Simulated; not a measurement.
# The gap of BiSI (Pnma): a ladder of methods and an error budget, part 2 of 3

The study climbs from cheap functionals to G0W0 on BiSI (Pnma) and then asks what each convergence step is worth.

Density functionals, hybrids, G0W0, plane waves, PAW. Known limits of the many-body steps: not at the basis limit; no spin-orbit coupling; coarse k mesh.

So far. Step 4 (HSE06): The gap stands +0.86 eV against LDA. Step 5 (PBE0): The gap stands +1.49 eV against LDA.

The database entry behind the starting cell differs from later determinations by our own check (about 0.6 % short), so it need not match the best structure at ambient conditions.

In doubt: masses and optical values from hybrid runs of this build are listed as unsure (step 10), which bears on the screening that GW takes from such a start.

## (6) Dielectric tensor

The response to a uniform field gives ε∞, a yardstick for the screening that GW builds on its mesh.

This step: dielectric response by perturbation theory, LDA, plane waves, PAW.

input.yaml

```yaml
crystal:
  lattice:
    - [8.46, 0.0, 0.0]
    - [0.0, 4.14, 0.0]
    - [0.0, 0.0, 10.15]
  atoms:
    - { symbol: Bi, position: [0.1320060438, 0.25, 0.8749176334] }
    - { symbol: Bi, position: [0.8679939562, 0.75, 0.1250823666] }
    - { symbol: Bi, position: [0.6320060438, 0.25, 0.6250823666] }
    - { symbol: Bi, position: [0.3679939562, 0.75, 0.3749176334] }
    - { symbol: S, position: [0.8388815595, 0.25, 0.9515667406] }
    - { symbol: S, position: [0.1611184405, 0.75, 0.0484332594] }
    - { symbol: S, position: [0.3388815595, 0.25, 0.5484332594] }
    - { symbol: S, position: [0.6611184405, 0.75, 0.4515667406] }
    - { symbol: I, position: [0.5138404641, 0.25, 0.16973539] }
    - { symbol: I, position: [0.4861595359, 0.75, 0.83026461] }
    - { symbol: I, position: [1.0138404641, 0.25, 0.33026461] }
    - { symbol: I, position: [-0.0138404641, 0.75, 0.66973539] }
kpoints:
  mp_grid: { grid: [4, 6, 2] }
hamiltonian:
  xc: lda
scf:
  occupations: { method: fixed }
dielectric: {}
```

Started as:

```bash
> dft run input.yaml --threads 3 --pin off --max-ram 92160MiB --backend cuda --events-out ev --progress --plain --runs-dir out --devices 1 --max-vram 13GiB
```

Numbers of over 12 decimals in the logs are rounded to 6 here.

Log:

```text
GPUs: using 1 of 1 available (devices: 1).
[...]
GPU FFT provider: cuFFT
GPU libraries: cuBLAS 13.8.2, cuFFT 12.4.0, cuSOLVER 12.3.4
Crystal: 12 atoms, lattice volume = 355.498 Å³
Basis set: ecut = 420 eV, 6893 PW (Γ), exchange–correlation on 120×60×144 points (8 copies of the dense FFT grid, shifted against one another)
Bands: 92, of which v1, the nominal top of the filled ones, is band 76 counted from 1 (75 counted from 0)
Symmetry: 8 space group operations
k-points: 28 of 48 (irreducible under 1 space group operation, time reversal used)
[...]
GPU buffer pool allocated for 129600 grid points (all kernels)
[...]
SCF iter   1: F=—  HF=-81250.041164 eV  |F-HF|=—  |Δ(HF+E_count)|=         —  Δρ=5.54e-3  dr2=1.30e-1  ethr=1.77e-3  ⟨swp⟩=5.4  Hψ=9036  notcnv=0  defer=385
[...]
SCF iter   9: F=-81250.008690 eV  HF=-81250.008690 eV  |F-HF|=1.46e-11  |Δ(HF+E_count)|=  2.04e-10  Δρ=1.03e-7  dr2=4.95e-11  ethr=1.00e-12  ⟨swp⟩=15.4  Hψ=13621  notcnv=0
SCF 1 converged in 9 iterations: F = -81250.008690 eV  dr2 = 4.95e-11
[...]
the response reads at least the filled bands of the reference SCF and the lowest empty band at each k-point, and that SCF's band table does not vouch for those bands. The notice of the band table in this run's record says why
[...]
Fermi energy:    7.220467 eV
[...]
--- Band table (eV; the first three rows and the last of 28) ---
  k-point 0: bands = [... 72 lower, 6.6098, 6.6826, 6.8701, 6.8990, 9.1582, 9.2990, 9.7115, 9.8011, ... 12 higher]
  k-point 1: bands = [... 72 lower, 6.7579, 6.7579, 7.2205, 7.2205, 8.9939, 8.9939, 9.6163, 9.6163, ... 12 higher]
  k-point 2: bands = [... 72 lower, 6.8370, 6.9065, 7.0204, 7.1387, 9.6083, 9.6492, 9.7661, 9.8577, ... 12 higher]
  k-point 27: bands = [... 72 lower, 6.7825, 6.7825, 6.7825, 6.7825, 9.9033, 9.9033, 9.9033, 9.9033, ... 12 higher]
--- Dielectric response (ions clamped): 3 representative field directions + reference, inside a basis on a mesh of 672 k-points (Σ response iterations 18) ---
  ε∞ (high-frequency dielectric tensor):
        8.765268     0.000000     0.000000
        0.000000    12.977592     0.000000
        0.000000     0.000000    10.333641
  Born effective charges Z* (e; rows j = field, columns β = displacement):
    site 0:
         2.97728   -0.00000   -0.04464
         0.00000    6.45998   -0.00000
        -1.17977    0.00000    3.96490
    site 1:
         2.97728    0.00000   -0.04464
         0.00000    6.45998    0.00000
[...]
site 2:
[...]
site 3:
[...]
site 4:
[...]
site 5:
[...]
site 6:
[...]
site 7:
[...]
site 8:
[...]
site 9:
[...]
site 10:
[...]
-1.07979    0.00000   -2.01226
    site 11:
        -1.57257    0.00000   -0.76483
        -0.00000   -2.93931   -0.00000
        -1.07979    0.00000   -2.01226
  Z* charge neutrality: 1.422e-2 e pre-enforcement
  solved inside a basis spanned on kpoints, on 8×14×6 k-points, taken by the longest dipole's decay: ε∞ is read to err by 8.7e-2, Z* by 1.1e-1 e (field_mesh: kpoints solves on kpoints); Z* is corrected for what the basis lacks
[key lines of the parts left out:]
SCF converged after 9 iterations
Free energy (F): -81250.008690 eV
```

Run time: 2 min. Hardware: 1 × NVIDIA H100 80GB HBM3 (shared by 6 runs) with 3 threads of AMD EPYC 7R13 (Zen 3), shared host; peak memory 9.9 GiB; 3.6 min of CPU time.

Numbers from this step:

| Property | Result |
| --- | --- |
| stated error of ε∞ | 0.087 |

One over ε∞ averages 0.10, well under the quarter of exact exchange in PBE0, which by this rule of thumb may open the gap too far.

High-frequency dielectric tensor:

```
 8.77  0.00  0.00
 0.00 12.98  0.00
 0.00  0.00 10.33
```

## (7) G0W0, 2×4×2 mesh, 174 empty bands, screening to 36 eV

Now the one-shot GW correction: screening in the RPA, then the self-energy of the levels asked for.

This step: G0W0 on LDA, plane waves, PAW.

Edit input.yaml of step 6 so:

```diff
@@ -19,3 +19,3 @@
 kpoints:
-  mp_grid: { grid: [4, 6, 2] }
+  mp_grid: { grid: [2, 4, 2] }
 hamiltonian:
@@ -24,2 +24,7 @@
   occupations: { method: fixed }
-dielectric: {}
+gw:
+  n_empty_bands: 174
+  ecut_chi: 36
+  qp_bands: [v4, c4]
+  qp_kpoints: band_edges
+  screening: { model: contour_deformation }
```

Log:

```text
GPUs: using 1 of 1 available (devices: 1).
[...]
GPU FFT provider: cuFFT
GPU libraries: cuBLAS 13.8.2, cuFFT 12.4.0, cuSOLVER 12.3.4
Crystal: 12 atoms, lattice volume = 355.498 Å³
Basis set: ecut = 420 eV, 6893 PW (Γ)
Bands: 92, of which v1, the nominal top of the filled ones, is band 76 counted from 1 (75 counted from 0)
Symmetry: 8 space group operations
[...]
k-points: 12 of 16
[...]
0    80      9.7994   -10.3140    -3.0193   -14.3334  0.7713    10.8207    10.7995  root
[...]
11    77      9.9025    -9.8528    -3.0780   -13.9352  0.7735    10.9282    10.9070  root
    11    78      9.9025    -9.8528    -3.0780   -13.9352  0.7735    10.9282    10.9070  root
    11    79      9.9025    -9.8528    -3.0780   -13.9352  0.7735    10.9282    10.9070  root
    11    80      9.9025    -9.8528    -3.0780   -13.9352  0.7735    10.9282    10.9070  root
[key lines of the parts left out:]
SCF converged after 7 iterations
Free energy (F): -81249.991143 eV
Fermi energy:    7.221042 eV
```

Elapsed: 33 s, on 1 × NVIDIA H100 80GB HBM3 (shared by 6 runs) with 3 threads; peak memory 1.7 GiB; 52 s of CPU time.

Numbers from this step:

```
bands summed                                 : 250
RPA ε∞ on this mesh (eigenvalues)            : 8.259, 10.88, 13.46
plane waves in the screening matrix          : 169
G0W0 gap on the mesh                         : 2.399 eV
k of the valence top                         : 0, 0, -0.5
k of the conduction bottom                   : -0.5, 0, -0.5
starting gap on the mesh                     : 1.706 eV
least direct G0W0 gap on the computed points : 2.399 eV
```

The gap on the mesh goes from 1.71 eV to 2.40 eV, a correction of +0.69 eV. Between the two edge states, bare exchange in place of the xc potential would open the gap by 5.89 eV, and correlation takes back 5.19 eV. The start differs from the 1.62 eV found before because this mesh misses an edge.

## (8) G0W0, 2×4×2 mesh, 493 empty bands, screening to 72 eV

Another rung: the empty bands reach about as high as the screening cutoff, so the two stay in balance.

Edit input.yaml of step 7 so:

```diff
@@ -25,4 +25,4 @@
 gw:
-  n_empty_bands: 174
-  ecut_chi: 36
+  n_empty_bands: 493
+  ecut_chi: 72
   qp_bands: [v4, c4]
```

Log:

```text
GPUs: using 1 of 1 available (devices: 1).
[...]
GPU FFT provider: cuFFT
GPU libraries: cuBLAS 13.8.2, cuFFT 12.4.0, cuSOLVER 12.3.4
Crystal: 12 atoms, lattice volume = 355.498 Å³
Basis set: ecut = 420 eV, 6893 PW (Γ)
Bands: 92, of which v1, the nominal top of the filled ones, is band 76 counted from 1 (75 counted from 0)
Symmetry: 8 space group operations
[...]
k-points: 12 of 16
[...]
0    80      9.7994   -10.3140    -3.3912   -14.3334  0.7649    10.4355    10.4275  root
[...]
11    77      9.9025    -9.8528    -3.4481   -13.9352  0.7674    10.5443    10.5368  root
    11    78      9.9025    -9.8528    -3.4481   -13.9352  0.7674    10.5443    10.5368  root
    11    79      9.9025    -9.8528    -3.4481   -13.9352  0.7674    10.5443    10.5368  root
    11    80      9.9025    -9.8528    -3.4481   -13.9352  0.7674    10.5443    10.5368  root
[key lines of the parts left out:]
SCF converged after 7 iterations
Free energy (F): -81249.991143 eV
Fermi energy:    7.221042 eV
```

Run time: 73 s. Hardware: 1 × NVIDIA H100 80GB HBM3 (shared by 6 runs) with 3 threads; peak memory 2.6 GiB.

Numbers from this step:

```yaml
bands_summed: 569
rpa_eps_infinity_on_this_mesh_eigenvalues: 8.159, 10.70, 13.11
plane_waves_in_the_screening_matrix: 493
g0w0_gap_on_the_mesh: 2.440 eV
k_of_the_valence_top: 0, 0, -0.5
k_of_the_conduction_bottom: -0.5, 0, -0.5
starting_gap_on_the_mesh: 1.706 eV
least_direct_g0w0_gap_on_the_computed_points: 2.455 eV
```

Against the run with 2×4×2 mesh, 174 empty bands, screening to 36 eV, the gap moves by +0.04 eV.

## (9) G0W0, 2×4×2 mesh, 1061 empty bands, screening to 120 eV

Edit input.yaml of step 8 so:

```diff
@@ -25,4 +25,4 @@
 gw:
-  n_empty_bands: 493
-  ecut_chi: 72
+  n_empty_bands: 1061
+  ecut_chi: 120.0
   qp_bands: [v4, c4]
```

Log:

```text
GPUs: using 1 of 1 available (devices: 1).
[...]
GPU FFT provider: cuFFT
GPU libraries: cuBLAS 13.8.2, cuFFT 12.4.0, cuSOLVER 12.3.4
Crystal: 12 atoms, lattice volume = 355.498 Å³
Basis set: ecut = 420 eV, 6893 PW (Γ)
Bands: 92, of which v1, the nominal top of the filled ones, is band 76 counted from 1 (75 counted from 0)
Symmetry: 8 space group operations
[...]
k-points: 12 of 16
[...]
GPU buffer pool allocated for 129600 grid points (all kernels)
[...]
SCF iter   1: F=—  HF=-81250.024485 eV  |F-HF|=—  |Δ(HF+E_count)|=         —  Δρ=5.51e-3  dr2=1.30e-1  ethr=1.77e-3  ⟨swp⟩=5.2  Hψ=3893  notcnv=0  defer=160
[...]
SCF iter   7: F=-81249.991143 eV  HF=-81249.991143 eV  |F-HF|=4.45e-9  |Δ(HF+E_count)|=   3.01e-8  Δρ=1.98e-6  dr2=1.66e-8  ethr=6.58e-11  ⟨swp⟩=15.3  Hψ=5626  notcnv=0
SCF 1 converged in 7 iterations: F = -81249.991143 eV  dr2 = 1.66e-8
[...]
G₀W₀ screening: q 1/12
[... further progress lines ...]
SCF converged after 7 iterations
Free energy (F): -81249.991143 eV
[...]
Internal energy: -81249.991143 eV  (E = F + TS)
E sigma→0 (E₀):  -81249.991143 eV
Fermi energy:    7.221042 eV
[...]
--- Band table (eV; the first three rows and the last of 12) ---
  k-point 0: bands = [... 72 lower, 6.6142, 6.6864, 6.8691, 6.8976, 9.1580, 9.2981, 9.7119, 9.7994, ... 12 higher]
  k-point 1: bands = [... 72 lower, 6.7622, 6.7622, 7.2210, 7.2210, 8.9928, 8.9928, 9.6149, 9.6149, ... 12 higher]
  k-point 2: bands = [... 72 lower, 6.8231, 7.0033, 7.0862, 7.0909, 9.5004, 9.9413, 9.9605, 9.9941, ... 12 higher]
  k-point 11: bands = [... 72 lower, 6.7849, 6.7849, 6.7849, 6.7849, 9.9025, 9.9025, 9.9025, 9.9025, ... 12 higher]
[...]
0    73      6.6142   -17.4605     1.8563   -15.1853  0.7387     6.1911     6.1954  root
     0    74      6.6864   -17.5676     1.8428   -15.3155  0.7385     6.2732     6.2771  root
     0    75      6.8691   -17.4450     1.8995   -15.1759  0.7342     6.4965     6.4995  root
     0    76      6.8976   -17.1214     1.6778   -15.1193  0.7371     6.5711     6.5733  root
     0    77      9.1580   -10.6425    -3.2034   -14.1495  0.7714     9.4627     9.4615  root
     0    78      9.2981   -10.5391    -3.3838   -14.3049  0.7676     9.6821     9.6800  root
     0    79      9.7119   -10.3104    -3.5768   -14.3137  0.7668    10.1412    10.1384  root
     0    80      9.7994   -10.3140    -3.6329   -14.3334  0.7628    10.1886    10.1859  root
     1    73      6.7622   -17.5397     1.8148   -15.3083  0.7408     6.3416     6.3456  root
     1    74      6.7622   -17.5397     1.8148   -15.3083  0.7408     6.3416     6.3456  root
     1    75      7.2210   -17.5267     1.6130   -15.5471  0.7429     6.8518     6.8544  root
     1    76      7.2210   -17.5267     1.6130   -15.5471  0.7429     6.8518     6.8544  root
     1    77      8.9928    -9.8570    -3.4294   -13.6460  0.7764     9.3542     9.3524  root
     1    78      8.9928    -9.8570    -3.4294   -13.6460  0.7764     9.3542     9.3524  root
     1    79      9.6149    -9.9294    -3.6504   -13.9875  0.7673    10.0252    10.0225  root
     1    80      9.6149    -9.9294    -3.6504   -13.9875  0.7673    10.0252    10.0225  root
     2    73      6.8231   -17.4194     1.7484   -15.3437  0.7351     6.4937     6.4960  root
     2    74      7.0033   -17.7304     1.7347   -15.6361  0.7393     6.6410     6.6436  root
     2    75      7.0862   -17.7379     1.6962   -15.6466  0.7434     6.6879     6.6911  root
     2    76      7.0909   -17.4827     1.4684   -15.6823  0.7466     6.7568     6.7589  root
     2    77      9.5004   -10.3224    -3.4573   -14.1284  0.7694     9.8510     9.8491  root
     2    78      9.9413   -10.3061    -3.6798   -14.4249  0.7679    10.3836    10.3804  root
     2    79      9.9605    -9.7254    -3.7607   -13.8848  0.7669    10.3621    10.3591  root
     2    80      9.9941   -10.0926    -3.7029   -14.2140  0.7687    10.4155    10.4126  root
[...]
11    73      6.7849   -17.3598     1.7844   -15.1723  0.7393     6.3781     6.3819  root
    11    74      6.7849   -17.3598     1.7844   -15.1723  0.7393     6.3781     6.3819  root
    11    75      6.7849   -17.3598     1.7844   -15.1723  0.7393     6.3781     6.3819  root
    11    76      6.7849   -17.3598     1.7844   -15.1723  0.7393     6.3781     6.3819  root
    11    77      9.9025    -9.8528    -3.6781   -13.9352  0.7653    10.3097    10.3069  root
    11    78      9.9025    -9.8528    -3.6781   -13.9352  0.7653    10.3097    10.3069  root
    11    79      9.9025    -9.8528    -3.6781   -13.9352  0.7653    10.3097    10.3069  root
    11    80      9.9025    -9.8528    -3.6781   -13.9352  0.7653    10.3097    10.3069  root
```

Wall time 2.2 min (1 × NVIDIA H100 80GB HBM3 (shared by 6 runs) with 3 threads); peak memory 5 GiB.

Numbers from this step:

| Property | Result |
| --- | --- |
| bands summed | 1137 |
| RPA ε∞ on this mesh (eigenvalues) | 8.147, 10.67, 13.06 |
| plane waves in the screening matrix | 1063 |
| q-points in the mesh | 16 |
| G0W0 gap on the mesh | 2.475 eV |
| k of the valence top | 0, 0, -0.5 |
| k of the conduction bottom | -0.5, 0, -0.5 |
| starting gap on the mesh | 1.706 eV |
| Z at the valence top | 0.7429 |
| Z at the conduction bottom | 0.7788 |
| least direct G0W0 gap on the computed points | 2.498 eV |

Against the run with 2×4×2 mesh, 493 empty bands, screening to 72 eV, the gap moves by +0.04 eV.

Limits: finite bands, cutoff and mesh; no spin-orbit coupling; coarse k mesh. v1 is the top filled band, c1 the lowest empty one. Levels before and after the correction, in eV, zero at the valence-band top of each column:

```tsv
	conduction bottom	valence top
Kohn-Sham	1.71	0.00
G0W0	2.48	0.00
```

```tsv
	level	occupation	energy (eV)
Kohn-Sham	(0 0 -0.5) v3	2	-0.459
Kohn-Sham	(0 0 -0.5) v2-v1	2	0.000
Kohn-Sham	(0 0 -0.5) c1-c2	0	1.772
Kohn-Sham	(0 0 -0.5) c3	0	2.394
Kohn-Sham	(-0.5 0 -0.5) v3	2	-0.208
Kohn-Sham	(-0.5 0 -0.5) v2-v1	2	-0.153
Kohn-Sham	(-0.5 0 -0.5) c1-c2	0	1.706
Kohn-Sham	(-0.5 0 -0.5) c3	0	2.457
G0W0	(0 0 -0.5) v3	2	-0.509
G0W0	(0 0 -0.5) v2-v1	2	0.000
G0W0	(0 0 -0.5) c1-c2	0	2.498
G0W0	(0 0 -0.5) c3	0	3.168
G0W0	(-0.5 0 -0.5) v3	2	-0.211
G0W0	(-0.5 0 -0.5) v2-v1	2	-0.156
G0W0	(-0.5 0 -0.5) c1-c2	0	2.475
G0W0	(-0.5 0 -0.5) c3	0	3.196
```

How the two edges are built up, in eV (the quasiparticle level is the starting level plus Σx plus Σc less Vxc):

```tsv
run	edge	start	Σx	Σc	Vxc	Z	QP
250 bands	valence top	7.22	-17.53	2.29	-15.55	0.75	7.53
250 bands	conduction bottom	8.93	-9.97	-2.91	-13.88	0.79	9.93
569 bands	valence top	7.22	-17.53	1.88	-15.55	0.75	7.13
569 bands	conduction bottom	8.93	-9.97	-3.27	-13.88	0.78	9.57
1137 bands	valence top	7.22	-17.53	1.61	-15.55	0.74	6.85
1137 bands	conduction bottom	8.93	-9.97	-3.50	-13.88	0.78	9.33
```

## (10) G0W0@HSE06, 2×4×2 mesh, 1061 empty bands, screening to 120 eV

One-shot GW remembers its start. Another functional's orbitals and levels show by how much.

This step: G0W0 on HSE06, plane waves, PAW.

Edit input.yaml of step 9 so:

```diff
@@ -21,3 +21,3 @@
 hamiltonian:
-  xc: lda
+  xc: hse06
 scf:
```

Log:

```text
GPUs: using 1 of 1 available (devices: 1).
[...]
GPU FFT provider: cuFFT
GPU libraries: cuBLAS 13.8.2, cuFFT 12.4.0, cuSOLVER 12.3.4
Crystal: 12 atoms, lattice volume = 355.498 Å³
Basis set: ecut = 420 eV, 6893 PW (Γ)
Bands: 92, of which v1, the nominal top of the filled ones, is band 76 counted from 1 (75 counted from 0)
Symmetry: 8 space group operations
[...]
k-points: 12 of 16
[...]
0    79     10.2596    -9.9157    -3.4553   -13.4665  0.7958    10.3552    10.3551  root
     0    80     10.3946    -9.7975    -3.5457   -13.3867  0.7932    10.4382    10.4382  root
[...]
11    77     10.5016    -9.4787    -3.5381   -13.0746  0.7945    10.5594    10.5593  root
    11    78     10.5016    -9.4787    -3.5381   -13.0746  0.7945    10.5594    10.5593  root
    11    79     10.5016    -9.4787    -3.5381   -13.0746  0.7945    10.5594    10.5593  root
    11    80     10.5016    -9.4787    -3.5381   -13.0746  0.7945    10.5594    10.5593  root
[key lines of the parts left out:]
Free energy (F): -83286.323742 eV
Fermi energy:    6.945759 eV
```

It took 5.7 min on 1 × NVIDIA H100 80GB HBM3 (shared by 6 runs) with 3 threads; peak memory 5.4 GiB.

Numbers from this step:

```
bands summed                                 : 1137
RPA ε∞ on this mesh (eigenvalues)            : 6.162, 7.449, 9.094
plane waves in the screening matrix          : 1063
G0W0 gap on the mesh                         : 2.819 eV
k of the valence top                         : 0, 0, -0.5
k of the conduction bottom                   : -0.5, 0, -0.5
starting gap on the mesh                     : 2.575 eV
least direct G0W0 gap on the computed points : 2.843 eV
```

Against the run with 2×4×2 mesh, 1061 empty bands, screening to 120 eV on LDA, the gap moves by +0.34 eV, while the start moved by +0.87 eV.

## (11) G0W0@LDA, 2×4×2 mesh, 1061 empty bands, screening to 120 eV, plasmon pole

A plasmon pole stands in for the full frequency dependence of the screening; this run shows what that costs in accuracy.

This step: G0W0 on LDA, plane waves, PAW.

Edit input.yaml of step 10 so:

```diff
@@ -21,3 +21,3 @@
 hamiltonian:
-  xc: hse06
+  xc: lda
 scf:
@@ -29,2 +29,2 @@
   qp_kpoints: band_edges
-  screening: { model: contour_deformation }
+  screening: { model: godby_needs }
```

Log:

```text
GPUs: using 1 of 1 available (devices: 1).
[...]
GPU FFT provider: cuFFT
GPU libraries: cuBLAS 13.8.2, cuFFT 12.4.0, cuSOLVER 12.3.4
Crystal: 12 atoms, lattice volume = 355.498 Å³
Basis set: ecut = 420 eV, 6893 PW (Γ)
Bands: 92, of which v1, the nominal top of the filled ones, is band 76 counted from 1 (75 counted from 0)
Symmetry: 8 space group operations
[...]
k-points: 12 of 16
[...]
0    80      9.7994   -10.3140    -3.5806   -14.3334  0.7941    10.2392    10.2382  root
[...]
11    77      9.9025    -9.8528    -3.6438   -13.9352  0.7956    10.3425    10.3412  root
    11    78      9.9025    -9.8528    -3.6438   -13.9352  0.7956    10.3425    10.3412  root
    11    79      9.9025    -9.8528    -3.6438   -13.9352  0.7956    10.3425    10.3412  root
    11    80      9.9025    -9.8528    -3.6438   -13.9352  0.7956    10.3425    10.3412  root
[key lines of the parts left out:]
SCF converged after 7 iterations
Free energy (F): -81249.991143 eV
Fermi energy:    7.221042 eV
```

Run time: 2.6 min. Hardware: 1 × NVIDIA H100 80GB HBM3 (shared by 6 runs) with 3 threads; peak memory 6 GiB.

Numbers from this step:

```
bands summed                                 : 1137
plasmon-pole fit frequency                   : 24.28 eV
RPA ε∞ on this mesh (eigenvalues)            : 8.147, 10.67, 13.06
plane waves in the screening matrix          : 1063
G0W0 gap on the mesh                         : 2.488 eV
k of the valence top                         : 0, 0, -0.5
k of the conduction bottom                   : -0.5, 0, -0.5
starting gap on the mesh                     : 1.706 eV
least direct G0W0 gap on the computed points : 2.502 eV
```

Against the run with 2×4×2 mesh, 1061 empty bands, screening to 120 eV, the gap moves by +0.013 eV.

(Continued in part 3 of 3.)

[Paths, hosts, dates, memory and timing lines, banners, echoed tables and standing remarks are left out of the program output.]

[Logs are printed without paths, hosts, clocks, repeated set-up lines and the standing remarks that a program may print on its own settings, such as how far it seeks lower states.]

[Runs of the session that timed out or met a known fault of the program may be left out.]

[Cells called generated may have been cut or substituted from an entry of the Crystallography Open Database or the Materials Project.]

[Hosts, paths, dates, database ids (printed as entryN), source tags and the programs' standing remarks are cut or masked in the printed files.]
